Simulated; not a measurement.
Records of electronic-structure calculations.

```
The energy per atom of LaF3 (P-3c1)
1.0
     7.13430    0.00000    0.00000
    -3.56715    6.17848    0.00000
     0.00000    0.00000    7.29865
La F
6 18
Direct
  0.34229 0.34229 0.75000
  0.00000 0.65771 0.75000
  0.65771 0.00000 0.75000
  0.65771 0.65771 0.25000
  0.00000 0.34229 0.25000
  0.34229 0.00000 0.25000
  0.00000 0.00000 0.75000
  0.00000 0.00000 0.25000
  0.33333 0.66667 0.81712
  0.66667 0.33333 0.68288
  0.66667 0.33333 0.18288
  0.33333 0.66667 0.31712
  0.31125 0.94256 0.58102
  0.05744 0.36868 0.58102
  0.63132 0.68875 0.58102
  0.36868 0.05744 0.91898
  0.68875 0.63132 0.91898
  0.94256 0.31125 0.91898
  0.68875 0.05744 0.41898
  0.94256 0.63132 0.41898
  0.36868 0.31125 0.41898
  0.63132 0.94256 0.08102
  0.31125 0.36868 0.08102
  0.05744 0.68875 0.08102
# method: plane-wave PAW DFT, PBEsol; relaxation of a reference phase for chemical potentials; PAW set soft_1
# program: unnamed code
# settings: cutoff 420 eV, 5×5×4 k-mesh, smearing width 0.01 eV, PAW set soft 1
# cost: 1 run, 82 s in all on 4 threads of Arm Neoverse V1, shared host (the runs of this entry)
# formation energy from La (dhcp) and F (F2 molecule): -4.165 eV/atom
# volume per atom, start and end: 13.59 and 13.40 Å³
# cell vectors at the end, lengths: 7.134, 7.134, 7.299 Å
```

[Logs are printed without paths, hosts, clocks, repeated set-up lines and the standing remarks that a program may print on its own settings, such as how far it seeks lower states.]

[Hosts, paths, dates, database ids (printed as entryN), source tags and the programs' standing remarks are cut or masked in the printed files.]
